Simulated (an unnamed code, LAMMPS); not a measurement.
# Glassy 85GeO2-15Li2O (mol %) (78 atoms): a short ab initio trajectory

Wanted: a short trajectory of glassy 85GeO2-15Li2O (mol %) (78 atoms) with its pair distributions.

Method: Kohn-Sham DFT, r2SCAN, PAW (set soft_2), plane waves, in the unnamed code.

**1. The structure**

The cell holds 78 atoms: 22 Ge, 8 Li and 48 O. Its edges and angles: a = 10.430 Å, b = 10.430 Å, c = 10.430 Å, α = 90.0°, β = 90.0°, γ = 90.0°. 78 atoms (22 Ge, 8 Li, 48 O) placed at random at 3.6 g/cm³, melted at 4000 K for 10 ps at fixed volume with the Morse and Coulomb pair potential with partial charges (Pedone, Malavasi, Menziani, Cormack and Segre, J. Phys. Chem. B 110, 11780 (2006)). Quenched from 4000 K to 300 K at 300 K/ps and fixed volume, held 10 ps at zero pressure.

Limits known from the start: The quench rate of 300 K/ps is orders of magnitude faster than experiment, which tends to freeze in extra defects. The network of bonds at the start is that of the classical potential that made the cell, and needn't be the one that DFT or experiment would give. The Brillouin zone is sampled at Γ only, in a cell whose shortest periodic width is 10 Å.

**2. The classical run that made the cell**

A classical potential supplies the starting structure, since it reaches far longer times than DFT.

This step: classical MD, Morse and Coulomb pair potential with partial charges (Pedone, Malavasi, Menziani, Cormack and Segre, J. Phys. Chem. B 110, 11780 (2006)) (LAMMPS 22 Jul 2025 - Update 4).

in.lmp reads:

```
# melt-quench of Ge22Li8O48
units metal
atom_style charge
boundary p p p
region box block 0 10.3772 0 10.3772 0 10.3772
create_box 3 box
mass 1 72.6300   # Ge
mass 2 6.9400   # Li
mass 3 15.9990   # O
create_atoms 1 random 22 619084 NULL overlap 1.5 maxtry 2000
create_atoms 2 random 8 619091 NULL overlap 1.5 maxtry 2000
create_atoms 3 random 48 619098 NULL overlap 1.5 maxtry 2000
pair_style hybrid/overlay pedone 5.5 coul/long 8.0
pair_coeff * * coul/long
pair_coeff 1 3 pedone 0.158118 2.294230 2.261313 5   # Ge-O
pair_coeff 2 3 pedone 0.001114 3.429506 2.681360 1   # Li-O
pair_coeff 3 3 pedone 0.042395 1.379316 3.618701 22   # O-O
set type 1 charge 2.4
set type 2 charge 0.6
set type 3 charge -1.2
kspace_style pppm 1.0e-4
neigh_modify delay 0 every 1 check yes
thermo_style custom step time temp pe press density
thermo_modify norm yes
timestep 0.002
thermo 100
min_style cg
minimize 1e-4 1e-4 200 2000
reset_timestep 0
velocity all create 4000 619085 mom yes dist gaussian
fix lim all nve/limit 0.05
fix lan all langevin 4000 4000 0.2 619086 zero yes
thermo 500
run 1000 post no
# [... 7 lines left out ...]
fix md all nvt temp 4000 300 0.2
run 6167 post no
unfix md
thermo 1666
fix md all npt temp 300 300 0.2 iso 0 0 2
run 5000 post no
unfix md
write_dump all custom glass.dump id type xs ys zs modify sort id
```

Started as:

```bash
lmp -in in.lmp -log none -nocite
```

Numbers of over 12 decimals in the logs are rounded to 6 here.

What it wrote:

```text
LAMMPS (22 Jul 2025 - Update 4)
Created orthogonal box = (0 0 0) to (10.3772 10.3772 10.3772)
Created 22 atoms
Created 8 atoms
Created 48 atoms
PPPM initialization ...
  G vector (1/distance) = 0.38690341
  grid = 12 12 12
  estimated relative force accuracy = 4.6469425e-05
   Step          Time           Temp          PotEng         Press         Density
         0   0              0             -1.3377061      557977.8       3.5980139
        71   0.142          0             -14.515052     -27678.735      3.5980139
Minimization stats:
  Stopping criterion = energy tolerance
  Energy initial, next-to-last, final =
     -1.33770607513462  -14.5137174923323  -14.5150521435534
  Force two-norm initial, final = 276.18174 2.2637545
  Iterations, force evaluations = 71 86
   Step          Time           Temp          PotEng         Press         Density
         0   0              4000          -14.515052      10374.702      3.5980139
       500   1              1890.47       -14.328005     -1245.9222      3.5980139
      1000   2              1989.0364     -14.350229      9586.9104      3.5980139
   Step          Time           Temp          PotEng         Press         Density
      1000   2              1989.0364     -14.350229      9586.9104      3.5980139
      1666   3.332          4438.0491     -13.954232      27145.866      3.5980139
      2499   4.998          3884.4742     -14.002445      25883.371      3.5980139
      3332   6.664          3568.52       -13.982502     -13708.88       3.5980139
      4165   8.33           4088.9514     -14.037442      19218.122      3.5980139
      4998   9.996          3825.3905     -14.016414     -9588.1421      3.5980139
      5831   11.662         3422.8875     -13.945952      12205.05       3.5980139
[... 1 line left out ...]
   Step          Time           Temp          PotEng         Press         Density
[... 12 lines left out ...]
   Step          Time           Temp          PotEng         Press         Density
[... 1 line left out ...]
     13328   26.656         273.59316     -14.59311      -7468.7848      3.5561519
     14994   29.988         284.93042     -14.599885     -727.16305      3.4962982
     16660   33.32          297.63436     -14.595439      16531.239      3.5853929
     17167   34.334         302.06601     -14.601659      2661.4459      3.5433714
```

**3. Dynamics started at 600 K**

Without a thermostat the total energy must stay constant, which tests forces and time step. The time step is 1.0 fs.

input.yaml reads:

```yaml
crystal:
  lattice:
    - [10.43027, 0.0, 0.0]
    - [0.0, 10.43027, 0.0]
    - [0.0, 0.0, 10.43027]
  atoms:
    - { symbol: Ge, position: [0.66575, 0.55056, 0.61655] }
    - { symbol: Ge, position: [0.12292, 0.78643, 0.82888] }
    - { symbol: Ge, position: [0.61418, 0.91412, 0.92524] }
    - { symbol: Ge, position: [0.42479, 0.344, 0.68482] }
    - { symbol: Ge, position: [0.948, 0.6365, 0.07979] }
    - { symbol: Ge, position: [0.75422, 0.06723, 0.43183] }
    - { symbol: Ge, position: [0.41798, 0.63136, 0.33286] }
    - { symbol: Ge, position: [0.89497, 0.34764, 0.18937] }
    - { symbol: Ge, position: [0.4611, 0.3675, 0.00051] }
    - { symbol: Ge, position: [0.14734, 0.09004, 0.85902] }
    - { symbol: Ge, position: [0.15494, 0.71321, 0.5083] }
    - { symbol: Ge, position: [0.87756, 0.33392, 0.51798] }
    - { symbol: Ge, position: [0.41668, 0.04161, 0.69647] }
    - { symbol: Ge, position: [0.64804, 0.15593, 0.14397] }
    - { symbol: Ge, position: [0.18633, 0.4278, 0.16379] }
    - { symbol: Ge, position: [0.54689, 0.83541, 0.50981] }
    - { symbol: Ge, position: [0.24541, 0.06679, 0.15134] }
    - { symbol: Ge, position: [0.99545, 0.89459, 0.28449] }
    - { symbol: Ge, position: [0.0112, 0.37195, 0.81837] }
    - { symbol: Ge, position: [0.736, 0.46843, 0.91446] }
    - { symbol: Ge, position: [0.36876, 0.77941, 0.05578] }
    - { symbol: Ge, position: [0.17405, 0.41797, 0.48446] }
    - { symbol: Li, position: [0.40124, 0.30095, 0.33957] }
    - { symbol: Li, position: [0.90226, 0.92854, 0.91967] }
    - { symbol: Li, position: [0.62438, 0.6497, 0.08877] }
    - { symbol: Li, position: [0.82093, 0.72121, 0.83817] }
    - { symbol: Li, position: [0.70215, 0.49922, 0.32903] }
    - { symbol: Li, position: [0.14434, 0.15623, 0.40306] }
    - { symbol: Li, position: [0.21795, 0.57174, 0.94652] }
    - { symbol: Li, position: [0.74097, 0.20897, 0.7148] }
    - { symbol: O, position: [0.36768, 0.66868, 0.17237] }
    - { symbol: O, position: [0.78861, 0.63613, 0.00622] }
    - { symbol: O, position: [0.42609, 0.92643, 0.5849] }
    - { symbol: O, position: [0.22682, 0.11798, 0.99696] }
    - { symbol: O, position: [0.2607, 0.7598, 0.92472] }
    - { symbol: O, position: [0.52484, 0.79048, 0.99552] }
    - { symbol: O, position: [0.87476, 0.31279, 0.34724] }
    - { symbol: O, position: [0.10855, 0.56668, 0.10998] }
    - { symbol: O, position: [0.54772, 0.43842, 0.63215] }
    - { symbol: O, position: [0.51487, 0.77034, 0.36272] }
    - { symbol: O, position: [0.08736, 0.93772, 0.87119] }
    - { symbol: O, position: [0.88105, 0.51632, 0.19392] }
    - { symbol: O, position: [0.72899, 0.56247, 0.77382] }
    - { symbol: O, position: [0.04409, 0.2098, 0.83494] }
    - { symbol: O, position: [0.30478, 0.38688, 0.5783] }
    - { symbol: O, position: [0.05486, 0.32466, 0.1463] }
    - { symbol: O, position: [0.95926, 0.78054, 0.1654] }
    - { symbol: O, position: [0.9267, 0.37086, 0.67675] }
    - { symbol: O, position: [0.6906, 0.32152, 0.85195] }
    - { symbol: O, position: [0.40957, 0.34868, 0.84795] }
    - { symbol: O, position: [0.74354, 0.88218, 0.83506] }
    - { symbol: O, position: [0.08603, 0.56114, 0.48948] }
    - { symbol: O, position: [0.60662, 0.69405, 0.57965] }
    - { symbol: O, position: [0.06987, 0.29688, 0.49531] }
    - { symbol: O, position: [0.76804, 0.47149, 0.51504] }
    - { symbol: O, position: [0.90126, 0.43073, 0.93365] }
    - { symbol: O, position: [0.1055, 0.99736, 0.21085] }
    - { symbol: O, position: [0.29446, 0.16299, 0.27408] }
    - { symbol: O, position: [0.66369, 0.11871, 0.30384] }
    - { symbol: O, position: [0.25938, 0.07465, 0.74069] }
    - { symbol: O, position: [0.51506, 0.24089, 0.0871] }
    - { symbol: O, position: [0.08313, 0.81516, 0.4034] }
    - { symbol: O, position: [0.50863, 0.49918, 0.33774] }
    - { symbol: O, position: [0.78406, 0.25191, 0.12255] }
    - { symbol: O, position: [0.00226, 0.70855, 0.91625] }
    - { symbol: O, position: [0.14262, 0.45881, 0.82568] }
    - { symbol: O, position: [0.6648, 0.94534, 0.499] }
    - { symbol: O, position: [0.88784, 0.99044, 0.36612] }
    - { symbol: O, position: [0.22887, 0.42881, 0.32338] }
    - { symbol: O, position: [0.50517, 0.99824, 0.82705] }
    - { symbol: O, position: [0.58589, 0.47961, 0.00369] }
    - { symbol: O, position: [0.15445, 0.75316, 0.6717] }
    - { symbol: O, position: [0.30188, 0.66605, 0.44604] }
    - { symbol: O, position: [0.79876, 0.18385, 0.54435] }
    - { symbol: O, position: [0.46748, 0.18729, 0.64578] }
    - { symbol: O, position: [0.65634, 0.01873, 0.04783] }
    - { symbol: O, position: [0.32304, 0.40933, 0.07927] }
    - { symbol: O, position: [0.34018, 0.93017, 0.12462] }
kpoints:
  mp_grid: { grid: [1, 1, 1] }
hamiltonian:
  xc: r2scan
scf:
  occupations: { method: fermi_dirac, width: 0.05 }
output:
  forces: true
  stress: true
md:
  timestep: 1.0
  n_steps: 117
  ensemble: nve
  temperature: 600
  initial_velocities: maxwell_boltzmann
  seed: 2910
```

Started as:

```bash
dft run input.yaml --threads 4 --pin off --max-ram 8192MiB --backend cpu --events-out ev --progress --plain --runs-dir out
```

What it wrote:

```text
Warning: md: disabling space-group detection — thermal motion breaks the input geometry's symmetry, so no spatial operation reduces the k-mesh or symmetrises the density; time reversal is kept, so that k and −k are solved as one point where they differ and the mesh holds both, and exact exchange and, on two spinor components, a DFT+U term hold to it where the run has them: [...]
Warning: output.stress: scf.convergence.dr2_threshold = 7.8e-8 eV (the default of an md: trajectory) is looser than the 7.8e-9 eV advised for a printed stress (1e-10 eV for each atom of the cell: 78). What an SCF threshold leaves in a stress goes as its square root, and in the free energy as the threshold itself, and one threshold admits the most on a small cell: [...]
Engine: dft, aarch64-unknown-linux-gnu
Pseudopotentials: kind: paw
Pseudopotential: Ge, paw, valence charge 14, recommended cutoff 500 eV (meta_gga), Ge.paw
Pseudopotential: Li, paw, valence charge 3, recommended cutoff 500 eV (meta_gga), Li.paw
Pseudopotential: O, paw, valence charge 6, recommended cutoff 500 eV (meta_gga), O.paw
Functional definition: r2SCAN
  parameter k0 = 0.174
  parameter k1 = 0.065
  parameter a1 = 4.9479
  exchange = r2scan_x(k0 = k0, k1 = k1, a1 = a1)
  correlation = r2scan_c
Crystal: 78 atoms, lattice volume = 1134.715 Å³
Basis set: ecut = 500 eV, 28671 PW (Γ), exchange–correlation on 320×320×320 points (64 copies of the dense FFT grid, shifted against one another)
Bands: 388, of which v1, the nominal top of the filled ones, is band 310 counted from 1 (309 counted from 0)
Symmetry: 1 space group operations
k-points: 1
Non-local potential: Ge, projectors of the file, l = 0: 2, l = 1: 2, l = 2: 3, l = 3: 1
Non-local potential: Li, projectors of the file, l = 0: 3, l = 1: 2, l = 2: 1
Non-local potential: O, projectors of the file, l = 0: 2, l = 1: 2, l = 2: 1
PAW form: soft (Blöchl's): semilocal exchange-correlation on the pseudo side does not see the compensation charge
PAW frozen core: Ge, regenerated for the run's functional (the file was generated under x = pbe(κ = 0.804, μ = 0.219515), c = pbe(β = 0.066725))
PAW frozen core: O, regenerated for the run's functional (the file was generated under x = pbe(κ = 0.804, μ = 0.219515), c = pbe(β = 0.066725))
PAW one-centre angular grid: Ge, 590 points (default); XC on 160 Gauss nodes
PAW one-centre angular grid: Li, 302 points (default); XC on 327 of its mesh's 2665 points in the sphere
PAW one-centre angular grid: O, 302 points (default); XC on 160 Gauss nodes
Initial density: superposition of atomic densities (neutral atoms: chi_scale 0, normalization atom), corrected by the library's trained network
Initial wavefunctions: pseudopotential atomic-orbital guess
Functional: x = r2scan, c = r2scan; τ floored in thin density (d = 2e-4 eV/Å³)
SCF iter   1: F=—  HF=-123600.881094 eV  |F-HF|=—  |Δ(HF+E_count)|=         —  Δρ=9.57e-3  dr2=9.57e-1  dr2_τ=4.10e0  ethr=1.77e-3  ⟨swp⟩=6.0  Hψ=1522  notcnv=0  defer=50
preconditioner: auto → Resta (q_TF=auto, 2.467 Å⁻¹)  ε∞=2.5  [insulator: Δε(μ)=1.555 eV  Ē_g=21.938 eV  σ=0.050 eV  W_gap=1.00  n_scr=256 (ndim 8)  ℏωp=27.1 eV  f_vac=0.253  D(μ)=0.00/eV (n_scr^D=0)  ε∞_Penn≈2.5]
SCF iter   2: F=—  HF=-123601.856959 eV  |F-HF|=—  |Δ(HF+E_count)|=   9.76e-1  Δρ=5.27e-3  dr2=1.87e-1  dr2_τ=2.18e-2  ethr=1.54e-4  ⟨swp⟩=3.0  Hψ=762  notcnv=0  defer=73
SCF iter   3: F=—  HF=-123601.848717 eV  |F-HF|=—  |Δ(HF+E_count)|=   8.24e-3  Δρ=2.15e-3  dr2=4.12e-2  dr2_τ=4.24e-3  ethr=3.02e-5  ⟨swp⟩=2.0  Hψ=563  notcnv=0  defer=45
automatic band count: iteration 3 solves 360 bands in place of 388: the levels show a gap, and the empty bands left out lie too high to hold charge; the band table lists the bands solved (type scf.n_extra_bands for more)
[...]
md step    15: t =    15.00 fs  T =   770.4 K  F+E_penalty+E_count = -123603.54628850 eV  E_kin = 7.668254 eV  conserved = -123595.87803473 eV  P_inst = -2.0600 GPa  (4 SCF iters)
md step    17: t =    17.00 fs  T =   758.1 K  F+E_penalty+E_count = -123603.42325351 eV  E_kin = 7.545489 eV  conserved = -123595.87776492 eV  P_inst = -2.8543 GPa  (3 SCF iters)
md step    19: t =    19.00 fs  T =   729.8 K  F+E_penalty+E_count = -123603.14062218 eV  E_kin = 7.263717 eV  conserved = -123595.87690506 eV  P_inst = -3.6137 GPa  (3 SCF iters)
md step    21: t =    21.00 fs  T =   690.8 K  F+E_penalty+E_count = -123602.75107800 eV  E_kin = 6.875361 eV  conserved = -123595.87571666 eV  P_inst = -4.3132 GPa  (4 SCF iters)
md step    23: t =    23.00 fs  T =   648.3 K  F+E_penalty+E_count = -123602.32705348 eV  E_kin = 6.452461 eV  conserved = -123595.87459223 eV  P_inst = -4.9358 GPa  (4 SCF iters)
md step    25: t =    25.00 fs  T =   609.2 K  F+E_penalty+E_count = -123601.93696201 eV  E_kin = 6.063119 eV  conserved = -123595.87384347 eV  P_inst = -5.4692 GPa  (4 SCF iters)
[...]
md step   109: t =   109.00 fs  T =   632.5 K  F+E_penalty+E_count = -123602.17021998 eV  E_kin = 6.295064 eV  conserved = -123595.87515602 eV  P_inst = -1.6261 GPa  (3 SCF iters)
md step   111: t =   111.00 fs  T =   615.2 K  F+E_penalty+E_count = -123601.99778482 eV  E_kin = 6.123075 eV  conserved = -123595.87471028 eV  P_inst = -1.5851 GPa  (4 SCF iters)
md step   113: t =   113.00 fs  T =   599.7 K  F+E_penalty+E_count = -123601.84298507 eV  E_kin = 5.968880 eV  conserved = -123595.87410555 eV  P_inst = -1.5244 GPa  (3 SCF iters)
md step   115: t =   115.00 fs  T =   589.9 K  F+E_penalty+E_count = -123601.74455394 eV  E_kin = 5.870938 eV  conserved = -123595.87361549 eV  P_inst = -1.4608 GPa  (4 SCF iters)
md step   117: t =   117.00 fs  T =   588.8 K  F+E_penalty+E_count = -123601.73412984 eV  E_kin = 5.860710 eV  conserved = -123595.87341955 eV  P_inst = -1.4105 GPa  (9 SCF iters)
[...]
SCF 119 converged in 2 iterations: F = -123601.734130 eV  dr2 = 4.04e-9
SCF converged after 2 iterations
Free energy (F): -123601.734130 eV
Harris-Foulkes:  -123601.734130 eV  (|F-HF|=9.31e-9)
Internal energy: -123601.734130 eV  (E = F + TS)
E sigma→0 (E₀):  -123601.734130 eV
Entropy (-TS):   -0.000000 eV (-0.000 meV/atom)
Fermi energy:    4.699272 eV
--- Per-component energies (eV) ---
  E_band       = -7021.362497
  E_kinetic    = 11083.903335
  E_local      = -96887.856257  (includes V_loc(G=0)·N_el)
  E_nonlocal   = 11422.352508
  E_hartree    = 41453.318805
  E_xc         = -5087.720644
  E_vxc        = -6648.399642  (∫ρ·V_xc dr)
  E_paw        = -52766.090555  (= ΣΔE_a)
  E_vpaw       = -9324.281999  (= ΣTr[D̂ρ^β])
  E_aug_tail   = 0.049271  (compensation charges beyond the density's cutoff)
  E_vtau       = 426.232033  (kinetic-family band-sum trace: ∫τ·v_τ [+ j·A + Jᵃ·Aᵃ] dr)
  E_ewald      = -32794.270581
  E_core_change = -25.420011  (= ΣΔE_core)
  E_smearing   = -0.000000  (= −TS)
  E_closure    = 0.000000  (closes the sum)
  Σ components = -123601.734130   (vs F -123601.734130, Δ=0.00e0)
--- Forces (eV/Å), atoms counted from 1 ---
  atom   1  Ge     0.09437073    -0.36595354     0.90352425
  atom   2  Ge     1.04858938     0.20411452    -4.05726536
  atom   3  Ge    -3.19516827     1.55828542     1.59059853
  atom   4  Ge    -1.98482522    -2.28061380     1.76579535
  atom   5  Ge    -1.66182241    -0.70798250    -0.98956027
  atom   6  Ge    -1.50587045    -0.01286455    -0.87043908
  atom   7  Ge    -0.26926851     0.06620847     1.19598125
  atom   8  Ge    -0.71199171     0.20257054     0.35827101
  atom   9  Ge     0.96958890     1.89888448    -1.73403558
  atom  10  Ge     0.69474280     2.98391298    -2.07287014
  atom  11  Ge    -0.19121012     0.47386039     1.95591627
  atom  12  Ge     1.23566531    -0.57483482    -2.54032168
  atom  13  Ge    -0.89375248     0.19478740     0.22436002
  atom  14  Ge    -1.09211596    -0.82930627    -0.19272711
[...]
atom  77  O     -0.72417932     1.63695127    -0.72365602
  atom  78  O     -0.65543947     0.68046409    -0.01232342
  max |Σ_I F_I| component: 7.27e-5 eV/Å
--- Stress (GPa, compression-positive) ---
       -1.761933       1.786499       1.639777
        1.786499      -0.874546      -1.273278
        1.639775      -1.273278      -3.271541
  P = ⅓ Tr σ = -1.9693 GPa (-19.693 kbar)
--- MD trajectory: 117 steps, t = 0.0 → 117.0 fs ---
  final state: T = 588.8 K   F+E_penalty+E_count = -123601.73412984 eV   E_kin = 5.860710 eV
  conserved energy: peak-to-peak 4.848e-3 eV (6.216e-5 eV/atom) over 117.0 fs
```

Elapsed: 47 min, on 4 threads of Arm Neoverse V1, shared host; peak memory 3.3 GiB; 3.1 h of CPU time.

The program notes that the SCF threshold is loose for the stress and it switched symmetry off.

Rows from the run:

```tsv
time (fs)	T (K)	potential (meV/atom)	conserved (meV/atom)
0.0	600	0.0	0.00
8.0	700	-12.7	-0.02
16.0	766	-21.3	-0.05
23.0	648	-6.2	-0.01
31.0	547	6.8	0.01
39.0	609	-1.1	-0.01
47.0	686	-11.0	-0.02
55.0	713	-14.5	-0.01
62.0	752	-19.4	-0.01
70.0	781	-23.2	-0.03
78.0	748	-18.9	-0.01
86.0	708	-13.8	-0.01
94.0	702	-13.1	-0.03
101.0	687	-11.1	-0.01
109.0	632	-4.2	-0.01
117.0	589	1.4	0.01
```

Mean square displacement from the first frame to the last: Ge 0.083 Å², Li 0.69 Å², O 0.20 Å².

Mean square displacement against time lag:

```tsv
time lag (fs)	Ge (Å²)	Li (Å²)	O (Å²)
1.0	2.5e-5	2.9e-4	1.0e-4
3.0	2.3e-4	0.00263	9.0e-4
5.0	6.2e-4	0.00729	0.00247
8.0	0.00158	0.0184	0.00617
10.0	0.00245	0.0284	0.00942
13.0	0.00406	0.0469	0.0152
15.0	0.00533	0.0613	0.0196
17.0	0.00673	0.0771	0.0242
20.0	0.00903	0.103	0.0313
22.0	0.0107	0.121	0.0362
25.0	0.0133	0.150	0.0434
27.0	0.0151	0.171	0.0481
30.0	0.0179	0.202	0.0549
32.0	0.0198	0.223	0.0594
34.0	0.0217	0.245	0.0637
37.0	0.0246	0.278	0.0702
39.0	0.0265	0.301	0.0744
42.0	0.0293	0.336	0.0807
44.0	0.0311	0.360	0.0848
46.0	0.0329	0.384	0.0890
49.0	0.0356	0.421	0.0952
51.0	0.0373	0.446	0.0992
54.0	0.0399	0.484	0.105
56.0	0.0415	0.509	0.109
59.0	0.0440	0.548	0.115
```

Over the second half of 117 fs the temperature averages 706 K, falling from about 766 to 623 K (means over the first and last quarter of that half). The conserved energy stays within 0.062 meV/atom, peak to peak. From first frame to last Li has the largest mean square displacement, 0.69 Å² at the end; the farthest move is 1.30 Å. The mean temperature of 706 K lies well off the 600 K of the input: without a thermostat, the energy that the start releases heats the cell. The run spans 0.12 ps, too short for its means to be equilibrium values.

(Continued in part 2 of 2.)

[Logs are printed without paths, hosts, clocks, repeated set-up lines and the standing remarks that a program may print on its own settings, such as how far it seeks lower states.]

[Hosts, paths, dates, database ids (printed as entryN), source tags and the programs' standing remarks are cut or masked in the printed files.]
